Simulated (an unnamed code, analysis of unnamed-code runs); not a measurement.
# Calculated records

### MnGa2S4 (I-4): does an added hole stay on Mn?

The cell holds 56 atoms: 8 Mn, 16 Ga and 32 S. Its edges and angles: a = 12.783 Å, b = 12.783 Å, c = 12.783 Å, α = 129.6°, β = 129.6°, γ = 74.1°. It derives from MnGa2S4 (space group I-4). Nearest the centre at fractional (0.625, 0.125, 0.000): S46 at 2.34 Å, S14 at 2.35 Å, S34 at 2.39 Å, S40 at 2.40 Å, Ga31 at 2.55 Å, Ga30 at 2.72 Å, Mn29 at 2.72 Å, Mn50 at 2.73 Å. The cell carries charge +1.

* method: plane-wave PAW DFT, PBEsol+U; relaxation of all atoms of a supercell at fixed charge in a uniform background; PAW set soft_1 (and 2 further levels or steps)
* program: the unnamed code and analysis of the unnamed code runs 0.2.0
* settings of one run: cutoff 420 eV, 1×1×1 k-mesh, smearing width 0.01 eV, sites (28, 49), host order ferromagnetic, high spin, PAW set soft 1, cell from the host's, relaxed in a run of its own, Hubbard terms Mn d U_eff 5 eV
* cost: 2 runs, 3 min in all on 4 threads of Arm Neoverse V1, shared host (the runs of this entry)
* notes: The cell carries charge +1 in a uniform background. The run is spin-polarised, with a total moment of 39.00 μB a cell (absolute 40.38). One k-point samples the zone, so gaps and level spacings can miss the band edges. Limits: sampling at the zone centre alone can move energies of charged and open-shell states by tenths of an eV or more in cells of this size; gap and trapping depend on the U chosen (Mn d 5.0 eV).
* carrier trapped on the chosen site: no
* size of the moment change on that site: 0.01 μB

With PBEsol+U (5 eV) (Mn d 5.0 eV) the hole does not stay on the chosen Mn atom: it is spread over more than 30 atoms in effect, so no hop between such sites was computed. The magnetic order was assumed and need not be the ground state; parallel spins on neighbours help a carrier to spread. The search for lower electronic states was switched off. Another U, a hybrid or another start may give another answer.

[Hosts, paths, dates, database ids (printed as entryN), source tags and the programs' standing remarks are cut or masked in the printed files.]
